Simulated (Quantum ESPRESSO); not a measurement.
## ZnSe (Stilleite): functionals and potentials for phonons

How much do the vibrations of ZnSe (Stilleite) move from one level of theory to another?

Main program and level: Quantum ESPRESSO 7.5; DFT LDA, scalar-relativistic, plane waves, PseudoDojo norm-conserving pseudopotentials.

**Measured values to reproduce.**

For ZnSe, zincblende (pure ZnSe, earlier work), “Phonon-based partition of (ZnSe-like) semiconductor mixed crystals on approach to their pressure-induced structural transition” (2020, arxiv:2008.07187) quotes earlier work: Raman mode (TO) about 207 cm⁻¹ [Literature Raman frequency quoted as a normalising parameter in the cross-section model].

Report form: the programs' logs are mostly left out.

### Step 1. Starting point

The structure is cubic, space group F-43m (No. 216). The conventional cell has a = 5.668 Å, b = 5.668 Å, c = 5.668 Å, α = 90.00°, β = 90.00°, γ = 90.00°. Nearest to Zn lie 4 Se at 2.45 Å. Nearest to Se lie 4 Zn at 2.45 Å. Farther neighbours and most contacts between anions are not listed.

### Step 2. A probe with smearing

A cheap run with smearing and empty bands tells whether the crystal has a gap, which decides between fixed occupations and smearing later on.

Input file probe.in:

```
 &control
    calculation='scf',
    prefix='x',
    outdir='./tmp',
    pseudo_dir='./pseudo',
    tprnfor=.true.,
    tstress=.true.,
    verbosity='high',
 /
 &system
    ibrav=0,
    nat=2,
    ntyp=2,
    ecutwfc=86.0,
    occupations='smearing',
    smearing='gaussian',
    degauss=0.01,
 /
 &electrons
    conv_thr=1.0d-07,
    mixing_beta=0.7,
    electron_maxstep=100,
 /
ATOMIC_SPECIES
 Zn     65.3800  Zn.upf
 Se     78.9710  Se.upf
CELL_PARAMETERS angstrom
    -2.833800000    0.000000000    2.833800000
     0.000000000    2.833800000    2.833800000
    -2.833800000    2.833800000    0.000000000
ATOMIC_POSITIONS crystal
 Zn     0.000000000   0.000000000   0.000000000
 Se     0.250000000   0.250000000   0.250000000
K_POINTS automatic
 6 6 6 0 0 0
```

Started as:

```console
$ OMP_NUM_THREADS=1 mpirun -n 4 pw.x -nk 4 -in probe.in > probe.out
```

Run time: 6.8 s. Hardware: 4 MPI ranks of Arm Neoverse V1, shared host; 27 s of CPU time.

This step gave:

- volume per atom: 22.76 Å³
- pressure: -3.507 GPa
- gap on the k-mesh: 1.028 eV

A gap of 1.0 eV opens on this mesh, so the crystal is taken as an insulator; the start stands at -3.5 GPa.

### Step 3. Relaxation

The relaxation runs at a cutoff a fifth above that of the response, since stress converges more slowly with the basis than frequencies do. Forces and stress are brought to rest with tight thresholds.

Input file relax.in:

```
 &control
    calculation='vc-relax',
    prefix='x',
    outdir='./tmp',
    pseudo_dir='./pseudo',
    tprnfor=.true.,
    tstress=.true.,
    forc_conv_thr=2.0d-05,
    etot_conv_thr=1.0d-07,
    nstep=40,
 /
 &system
    ibrav=0,
    nat=2,
    ntyp=2,
    ecutwfc=103,
    occupations='fixed',
    nbnd=20,
 /
 &electrons
    conv_thr=1.0d-11,
    mixing_beta=0.7,
    electron_maxstep=100,
 /
 &ions
 /
 &cell
    press_conv_thr=0.2,
 /
ATOMIC_SPECIES
 Zn     65.3800  Zn.upf
 Se     78.9710  Se.upf
CELL_PARAMETERS angstrom
    -2.833800000    0.000000000    2.833800000
     0.000000000    2.833800000    2.833800000
    -2.833800000    2.833800000    0.000000000
ATOMIC_POSITIONS crystal
 Zn     0.000000000   0.000000000   0.000000000
 Se     0.250000000   0.250000000   0.250000000
K_POINTS automatic
 8 8 8 0 0 0
```

Started as:

```console
$ OMP_NUM_THREADS=1 mpirun -n 4 pw.x -nk 4 -in relax.in > relax.out
```

Run time: 1.7 min. Hardware: 4 MPI ranks.

Step by step:

| step | energy less that of the first step (eV) | largest force (eV/Å) | pressure (GPa) | volume (Å³) |
| --- | --- | --- | --- | --- |
| 1 | 0.0000 | 0.0000 | -3.50 | 45.51 |
| 2 | -0.0150 | 0.0000 | -2.44 | 44.70 |
| 3 | -0.0267 | 0.0000 | -0.65 | 43.51 |
| 4 | -0.0275 | 0.0000 | 0.04 | 43.10 |
| 5 | -0.0275 | 0.0000 | 0.00 | 43.12 |
| 6 | -0.0275 | 0.0000 | 0.00 | 43.12 |
| 7 | -0.0274 | 0.0000 | 0.00 | 43.12 |

| conventional cell, symmetrised | before | after | change |
| --- | --- | --- | --- |
| a (Å) | 5.668 | 5.567 | -1.8 % |
| b (Å) | 5.668 | 5.567 | -1.8 % |
| c (Å) | 5.668 | 5.567 | -1.8 % |
| volume (Å³/atom) | 22.76 | 21.56 | -5.3 % |

Final coordinates:

```cif
data_structure
_symmetry_space_group_name_H-M 'P 1'
_symmetry_Int_Tables_number 1
_cell_length_a 3.9362
_cell_length_b 3.9362
_cell_length_c 3.9362
_cell_angle_alpha 60.000
_cell_angle_beta 60.000
_cell_angle_gamma 60.000
_cell_volume 43.12
loop_
_atom_site_label
_atom_site_type_symbol
_atom_site_fract_x
_atom_site_fract_y
_atom_site_fract_z
_atom_site_occupancy
Zn1 Zn 0.00000 0.00000 0.00000 1
Se2 Se 0.25000 0.25000 0.25000 1
```

The last row of the table of steps is pw.x's closing run on a basis chosen anew for the final cell, so its energy can jump.

Read from the output:

```
volume per atom   : 21.56 Å³
pressure          : 0.001 GPa
gap on the k-mesh : 1.249 eV
```

The volume changes by -5.3 % from the cell with which this run began.

### Step 4. Ground state

The response is built on this ground state, so it is converged far tighter than an energy would need. With a gap, occupations are fixed, which also allows the response to an electric field.

Input file scf.in:

```
 &control
    calculation='scf',
    prefix='x',
    outdir='./tmp',
    pseudo_dir='./pseudo',
    tprnfor=.true.,
    tstress=.true.,
 /
 &system
    ibrav=0,
    nat=2,
    ntyp=2,
    ecutwfc=86.0,
    occupations='fixed',
    nbnd=20,
 /
 &electrons
    conv_thr=1.0d-12,
    mixing_beta=0.7,
    electron_maxstep=100,
 /
ATOMIC_SPECIES
 Zn     65.3800  Zn.upf
 Se     78.9710  Se.upf
CELL_PARAMETERS angstrom
    -2.783292649    0.000000000    2.783292649
     0.000000000    2.783292649    2.783292649
    -2.783292649    2.783292649    0.000000000
ATOMIC_POSITIONS crystal
 Zn     0.000000000   0.000000000   0.000000000
 Se     0.250000000   0.250000000   0.250000000
K_POINTS automatic
 8 8 8 0 0 0
```

Started as:

```console
$ OMP_NUM_THREADS=1 mpirun -n 4 pw.x -nk 4 -in scf.in > scf.out
```

It took 15 s on 4 MPI ranks; 59 s of CPU time.

This step gave:

```
pressure          : 0 GPa
gap on the k-mesh : 1.250 eV
```

The cell stands at 0 GPa, close enough for phonons.

### Step 5. Linear response at Γ

At q = 0 one unit cell holds all displacements; symmetry groups them into irreducible representations that are solved one by one. The response to a field gives ε∞ and the Born charges, which polar modes need.

Input file ph.in:

```
phonons
 &inputph
    prefix='x',
    outdir='./tmp',
    fildyn='g.dyn',
    tr2_ph=1.0d-18,
    epsil=.true.,
 /
0.000000000000 0.000000000000 0.000000000000
```

Started as:

```console
$ OMP_NUM_THREADS=1 mpirun -n 4 ph.x -nk 4 -in ph.in > ph.out
```

Elapsed: 7.7 min, on 4 MPI ranks; 31 min of CPU time.

Numbers from this step:

| Property | Result |
| --- | --- |
| miss of the charge sum rule | 0.05121 e |
| largest acoustic frequency at the zone centre before the sum rule | -1.57 cm⁻¹ |
| highest optical zone-centre mode (no LO-TO term) | 219.3 cm⁻¹ |
| lowest optical zone-centre mode | 219.3 cm⁻¹ |
| mean high-frequency dielectric constant | 8.348 |
| largest Born charge in size (third of the trace) | 2.030 e |

Born charge (rows field, columns displacement), before the sum rule (e), principal values of the symmetric part by kind of site:

| atom | atoms with these values | low | middle | high | mean |
| --- | --- | --- | --- | --- | --- |
| Zn1 | 1 | 1.98 | 1.98 | 1.98 | 1.98 |
| Se2 | 1 | -2.03 | -2.03 | -2.03 | -2.03 |

In full for Se2:

```
-2.03  0.00  0.00
 0.00 -2.03  0.00
 0.00  0.00 -2.03
```

High-frequency dielectric tensor:

```
8.35 0.00 0.00
0.00 8.35 0.00
0.00 0.00 8.35
```

The acoustic modes at Γ come out as far as 1.6 cm⁻¹ from zero, where they should vanish, a small numerical error; the Born charges miss their sum rule by 0.051 e, too much: mesh or cutoff is short for the field response.

### Step 6. Zone-centre analysis

A rigid shift of the crystal must cost nothing, but grids and finite bases break this; the acoustic sum rule is imposed before the matrix is diagonalised again. With Born charges the intensities follow, and the static dielectric tensor.

Input file dynmat.in:

```
 &input
    fildyn='g.dyn',
    asr='simple',
    fileig='dynmat.eig',
    lperm=.true.,
 /
```

Started as:

```console
$ dynmat.x -in dynmat.in > dynmat.out
```

It took 0.46 s on 1 thread.

Read from the output:

```
mean static dielectric constant : 11.01
```

Unit eigenvectors of the mass-weighted matrix after the sum rule; no LO-TO term. Modes at Γ, with each element's share of the kinetic energy:

| mode | frequency (cm⁻¹) | symmetry | Zn % | Se % |
| --- | --- | --- | --- | --- |
| 1 | 0.0 | acoustic | 45 | 55 |
| 2 | 0.0 | acoustic | 45 | 55 |
| 3 | 0.0 | acoustic | 45 | 55 |
| 4 | 219.3 | T2 | 55 | 45 |
| 5 | 219.3 | T2 | 55 | 45 |
| 6 | 219.3 | T2 | 55 | 45 |

Displacements in mode 4 (219.3 cm⁻¹), the largest set to 1:
```
Zn1  1.00  0.00  0.00
Se2 -0.83  0.00  0.00
```

Degenerate modes summed, no LO-TO term. Lines of the infrared spectrum (strongest = 100):

| position (cm⁻¹) | lines merged | label | IR intensity, relative |
| --- | --- | --- | --- |
| 219 | 3 | T2 | 100 |

Static dielectric tensor (ions relaxed, fixed cell):

```
11.01  0.00  0.00
 0.00 11.01  0.00
 0.00  0.00 11.01
```

The rule moves no optical mode by more than 0.1 cm⁻¹.

### Step 7. Modes along a direction of q (1 0 0)

A longitudinal polar mode sets up a macroscopic field that stiffens it; the term hangs on the direction from which q goes to zero.

Input file dynmat.in:

```
 &input
    fildyn='g.dyn',
    asr='simple',
    fileig='dynmat.eig',
    q(1)=1.0,
    q(2)=0.0,
    q(3)=0.0,
 /
```

Started as:

```console
$ dynmat.x -in dynmat.in > dynmat.out
```

Elapsed: 0.45 s, on 1 thread.

This step gave:

| Quantity | Value |
| --- | --- |
| highest mode moved by the LO-TO term | 251.9 cm⁻¹ |

Zone-centre frequencies as printed; negative means imaginary. Modes:

| mode | frequency (cm⁻¹) |
| --- | --- |
| 1 | 0 |
| 2 | 0 |
| 3 | 0 |
| 4 | 219.3 |
| 5 | 219.3 |
| 6 | 251.9 |

The field moves one mode, from 219 to 252 cm⁻¹; the others stay.

### Step 8. Relaxing the cell and atoms, PBE, PseudoDojo NC

Each level has its own equilibrium cell, and frequencies belong to that cell.

The potential files change with the level, under the same file names as before.

This step: DFT PBE, scalar-relativistic, plane waves, PseudoDojo norm-conserving pseudopotentials (Quantum ESPRESSO 7.5).

Edit relax.in of step 3 so:

```diff
@@ -33,5 +33,5 @@
 CELL_PARAMETERS angstrom
-    -2.833800000    0.000000000    2.833800000
-     0.000000000    2.833800000    2.833800000
-    -2.833800000    2.833800000    0.000000000
+    -2.783292649    0.000000000    2.783292649
+     0.000000000    2.783292649    2.783292649
+    -2.783292649    2.783292649    0.000000000
 ATOMIC_POSITIONS crystal
```

Started as:

```console
$ OMP_NUM_THREADS=1 mpirun -n 4 pw.x -nk 4 -in relax.in > relax.out
```

Wall time 1.8 min (4 MPI ranks); 7 min of CPU time.

Relaxation path:

| step | energy less that of the first step (eV) | largest force (eV/Å) | pressure (GPa) | volume (Å³) |
| --- | --- | --- | --- | --- |
| 1 | 0.0000 | 0.0000 | 6.12 | 43.12 |
| 2 | -0.0412 | 0.0000 | 3.65 | 44.48 |
| 3 | -0.0645 | 0.0000 | 1.31 | 46.01 |
| 4 | -0.0684 | 0.0000 | 0.12 | 46.91 |
| 5 | -0.0685 | 0.0000 | 0.01 | 47.01 |
| 6 | -0.0685 | 0.0000 | 0.00 | 47.01 |
| 7 | -0.0686 | 0.0000 | 0.00 | 47.01 |

| conventional cell, symmetrised | before | after | change |
| --- | --- | --- | --- |
| a (Å) | 5.567 | 5.729 | +2.9 % |
| b (Å) | 5.567 | 5.729 | +2.9 % |
| c (Å) | 5.567 | 5.729 | +2.9 % |
| volume (Å³/atom) | 21.56 | 23.50 | +9.0 % |

The relaxed structure:

```
CELL_PARAMETERS angstrom
-2.86448 0.00000 2.86448
0.00000 2.86448 2.86448
-2.86448 2.86448 0.00000
ATOMIC_POSITIONS crystal
Zn 0.00000 0.00000 0.00000
Se 0.25000 0.25000 0.25000
```

Read from the output:

* volume per atom: 23.50 Å³
* pressure: 0.004 GPa
* gap on the k-mesh: 1.162 eV

The volume changes by +9.0 % from the cell with which this run began.

### Step 9. Self-consistent run for the response, PBE, PseudoDojo NC

Edit scf.in of step 4 so:

```diff
@@ -25,5 +25,5 @@
 CELL_PARAMETERS angstrom
-    -2.783292649    0.000000000    2.783292649
-     0.000000000    2.783292649    2.783292649
-    -2.783292649    2.783292649    0.000000000
+    -2.864482450    0.000000000    2.864482450
+     0.000000000    2.864482450    2.864482450
+    -2.864482450    2.864482450    0.000000000
 ATOMIC_POSITIONS crystal
```

Started as:

```console
$ OMP_NUM_THREADS=1 mpirun -n 4 pw.x -nk 4 -in scf.in > scf.out
```

Wall time 16 s (4 MPI ranks); 63 s of CPU time.

### Step 10. Linear response at Γ, PBE, PseudoDojo NC

It starts from a fresh copy of the ground state of step 9.

ph.in is that of step 5.

Started as:

```console
$ OMP_NUM_THREADS=1 mpirun -n 4 ph.x -nk 4 -in ph.in > ph.out
```

The job ended after 8.7 min (4 MPI ranks; 35 min of CPU time).

This step gave:

```
miss of the charge sum rule                                       : 0.04216 e
largest acoustic frequency at the zone centre before the sum rule : 3.52 cm⁻¹
highest optical zone-centre mode (no LO-TO term)                  : 195.8 cm⁻¹
lowest optical zone-centre mode                                   : 195.8 cm⁻¹
mean high-frequency dielectric constant                           : 8.187
largest Born charge in size (third of the trace)                  : 2.154 e
```

Born charge (rows field, columns displacement), before the sum rule (e), principal values of the symmetric part by kind of site:

| atom | atoms with these values | low | middle | high | mean |
| --- | --- | --- | --- | --- | --- |
| Zn1 | 1 | 2.11 | 2.11 | 2.11 | 2.11 |
| Se2 | 1 | -2.15 | -2.15 | -2.15 | -2.15 |

In full for Zn1:

```
2.11 0.00 0.00
0.00 2.11 0.00
0.00 0.00 2.11
```

The acoustic modes at Γ come out as far as 3.5 cm⁻¹ from zero, where they should vanish, a small numerical error; the Born charges miss their sum rule by 0.042 e, which is fair.

### Step 11. Modes with the sum rule, PBE, PseudoDojo NC

Input file dynmat.in:

```
 &input
    fildyn='g.dyn',
    asr='simple',
    fileig='dynmat.eig',
    lperm=.true.,
 /
```

Started as:

```console
$ dynmat.x -in dynmat.in > dynmat.out
```

Wall time 0.45 s (1 thread).

This step gave:

* mean static dielectric constant: 11.66

Unit eigenvectors of the mass-weighted matrix after the sum rule; no LO-TO term. The modes at Γ (shares of kinetic energy by element, %):

| mode | frequency (cm⁻¹) | symmetry | Zn % | Se % |
| --- | --- | --- | --- | --- |
| 1 | 0.0 | acoustic | 45 | 55 |
| 2 | 0.0 | acoustic | 45 | 55 |
| 3 | 0.0 | acoustic | 45 | 55 |
| 4 | 195.8 | T2 | 55 | 45 |
| 5 | 195.8 | T2 | 55 | 45 |
| 6 | 195.8 | T2 | 55 | 45 |

With PBE and PseudoDojo NC the highest optical mode lies at 196 cm⁻¹, -10.7 % from the first level, in a cell 9.0 % larger.

### Step 12. Check by a frozen phonon, PBE, PseudoDojo NC

The atoms are moved along one mode, by 0.015 Å at most in any Cartesian component, and the restoring forces give its frequency without the response code: a check of the response kernel of this functional.

Input file frozen.in:

```
 &control
    calculation='scf',
    prefix='x',
    outdir='./tmp',
    pseudo_dir='./pseudo',
    tprnfor=.true.,
 /
 &system
    ibrav=0,
    nat=2,
    ntyp=2,
    ecutwfc=86.0,
    occupations='fixed',
    nbnd=20,
 /
 &electrons
    conv_thr=1.0d-11,
    mixing_beta=0.7,
    electron_maxstep=100,
 /
ATOMIC_SPECIES
 Zn     65.3800  Zn.upf
 Se     78.9710  Se.upf
CELL_PARAMETERS angstrom
    -2.864482450    0.000000000    2.864482450
     0.000000000    2.864482450    2.864482450
    -2.864482450    2.864482450    0.000000000
ATOMIC_POSITIONS crystal
 Zn    -0.002618274   0.002618274  -0.002618274
 Se     0.252167813   0.247832187   0.252167813
K_POINTS automatic
 8 8 8 0 0 0
```

Started as:

```console
$ OMP_NUM_THREADS=1 mpirun -n 4 pw.x -nk 4 -in frozen.in > frozen.out
```

The job ended after 45 s (4 MPI ranks; 3 min of CPU time).

This step gave:

```yaml
gap_on_the_k_mesh: 1.132 eV
frequency_from_the_forces: 195.8 cm⁻¹
frequency_from_linear_response: 195.8 cm⁻¹
```

The forces give 195.8 cm⁻¹ against 195.8 cm⁻¹ from linear response after the sum rule.

### Step 13. Relaxation, PBE+D3(BJ), GBRV ultrasoft

The potential files change with the level, under the same file names as before.

This step: DFT PBE+D3(BJ), scalar-relativistic, plane waves, GBRV ultrasoft pseudopotentials (Quantum ESPRESSO 7.5).

Edit relax.in of step 8 so:

```diff
@@ -15,5 +15,9 @@
     ntyp=2,
-    ecutwfc=103,
+    ecutwfc=54,
+    ecutrho=324.0,
     occupations='fixed',
-    nbnd=20,
+    nbnd=15,
+    vdw_corr='grimme-d3',
+    dftd3_version=4,
+    dftd3_threebody=.false.,
  /
```

Started as:

```console
$ OMP_NUM_THREADS=1 mpirun -n 4 pw.x -nk 4 -in relax.in > relax.out
```

It took 44 s on 4 MPI ranks; 2.9 min of CPU time.

The steps of the relaxation:

| step | energy less that of the first step (eV) | largest force (eV/Å) | pressure (GPa) | volume (Å³) |
| --- | --- | --- | --- | --- |
| 1 | 0.0000 | 0.0000 | 3.36 | 43.12 |
| 2 | -0.0125 | 0.0000 | 2.04 | 43.87 |
| 3 | -0.0195 | 0.0000 | 0.71 | 44.69 |
| 4 | -0.0205 | 0.0000 | 0.03 | 45.14 |
| 5 | -0.0205 | 0.0000 | 0.00 | 45.17 |
| 6 | -0.0205 | 0.0000 | 0.00 | 45.17 |
| 7 | -0.0225 | 0.0000 | 0.07 | 45.17 |

| conventional cell, symmetrised | before | after | change |
| --- | --- | --- | --- |
| a (Å) | 5.567 | 5.653 | +1.6 % |
| b (Å) | 5.567 | 5.653 | +1.6 % |
| c (Å) | 5.567 | 5.653 | +1.6 % |
| volume (Å³/atom) | 21.56 | 22.58 | +4.7 % |

Final coordinates:

```xyz
2
Lattice="-2.8266 0.0000 2.8266 0.0000 2.8266 2.8266 -2.8266 2.8266 0.0000" Properties=species:S:1:pos:R:3 pbc="T T T"
Zn    0.0000    0.0000    0.0000
Se   -1.4133    1.4133    1.4133
```

Read from the output:

- volume per atom: 22.58 Å³
- pressure: 0.067 GPa
- gap on the k-mesh: 1.314 eV

The volume changes by +4.7 % from the cell with which this run began.

### Step 14. Ground state, PBE+D3(BJ), GBRV ultrasoft

Edit scf.in of step 9 so:

```diff
@@ -12,5 +12,9 @@
     ntyp=2,
-    ecutwfc=86.0,
+    ecutwfc=45.0,
+    ecutrho=270.0,
     occupations='fixed',
-    nbnd=20,
+    nbnd=15,
+    vdw_corr='grimme-d3',
+    dftd3_version=4,
+    dftd3_threebody=.false.,
  /
@@ -25,5 +29,5 @@
 CELL_PARAMETERS angstrom
-    -2.864482450    0.000000000    2.864482450
-     0.000000000    2.864482450    2.864482450
-    -2.864482450    2.864482450    0.000000000
+    -2.826592810    0.000000000    2.826592810
+     0.000000000    2.826592810    2.826592810
+    -2.826592810    2.826592810    0.000000000
 ATOMIC_POSITIONS crystal
```

Started as:

```console
$ OMP_NUM_THREADS=1 mpirun -n 4 pw.x -nk 4 -in scf.in > scf.out
```

Wall time 7.7 s (4 MPI ranks); 31 s of CPU time.

Numbers from this step:

- pressure: -0.09400 GPa
- gap on the k-mesh: 1.313 eV

### Step 15. Hessian of the dispersion term, PBE+D3(BJ), GBRV ultrasoft

The dispersion term is no part of the electronic response, so its second derivatives are made apart and read by ph.x.

Input file d3hess.in:

```
 &input
    prefix='x',
    outdir='./tmp',
    step=0.001,
 /
```

Started as:

```console
$ d3hess.x -in d3hess.in > d3hess.out
```

The job ended after 1.9 s (1 thread).

### Step 16. Zone-centre response, PBE+D3(BJ), GBRV ultrasoft

It starts from a fresh copy of the ground state of step 14.

ph.in is that of step 10.

Started as:

```console
$ OMP_NUM_THREADS=1 mpirun -n 4 ph.x -nk 4 -in ph.in > ph.out
```

The job ended after 3.4 min (4 MPI ranks; 14 min of CPU time).

Numbers from this step:

```
miss of the charge sum rule                                       : 0.04423 e
largest acoustic frequency at the zone centre before the sum rule : 2.56 cm⁻¹
highest optical zone-centre mode (no LO-TO term)                  : 209.6 cm⁻¹
lowest optical zone-centre mode                                   : 209.6 cm⁻¹
mean high-frequency dielectric constant                           : 7.880
largest Born charge in size (third of the trace)                  : 2.092 e
```

Born charge (rows field, columns displacement), before the sum rule (e), principal values of the symmetric part by kind of site:

| atom | atoms with these values | low | middle | high | mean |
| --- | --- | --- | --- | --- | --- |
| Zn1 | 1 | 2.05 | 2.05 | 2.05 | 2.05 |
| Se2 | 1 | -2.09 | -2.09 | -2.09 | -2.09 |

In full for Zn1:

```
2.05 0.00 0.00
0.00 2.05 0.00
0.00 0.00 2.05
```

The acoustic modes at Γ come out as far as 2.6 cm⁻¹ from zero, where they should vanish, a small numerical error; the Born charges miss their sum rule by 0.044 e, which is fair.

### Step 17. Modes with the sum rule, PBE+D3(BJ), GBRV ultrasoft

dynmat.in is that of step 11.

Started as:

```console
$ dynmat.x -in dynmat.in > dynmat.out
```

The job ended after 0.46 s (1 thread).

This step gave:

* mean static dielectric constant: 10.85

Unit eigenvectors of the mass-weighted matrix after the sum rule; no LO-TO term. The modes at Γ (shares of kinetic energy by element, %):

| mode | frequency (cm⁻¹) | symmetry | Zn % | Se % |
| --- | --- | --- | --- | --- |
| 1 | 0.0 | acoustic | 45 | 55 |
| 2 | 0.0 | acoustic | 45 | 55 |
| 3 | 0.0 | acoustic | 45 | 55 |
| 4 | 209.6 | T2 | 55 | 45 |
| 5 | 209.6 | T2 | 55 | 45 |
| 6 | 209.6 | T2 | 55 | 45 |

With PBE+D3(BJ) and GBRV ultrasoft the highest optical mode lies at 210 cm⁻¹, -4.4 % from the first level, in a cell 4.7 % larger.

(Continued in part 2 of 3.)

[Host names and launcher messages were left out of these logs when they were recorded.]

[Logs are printed without paths, hosts, clocks, repeated set-up lines and the standing remarks that a program may print on its own settings, such as how far it seeks lower states.]

[Hosts, paths, dates, database ids (printed as entryN), source tags and the programs' standing remarks are cut or masked in the printed files.]
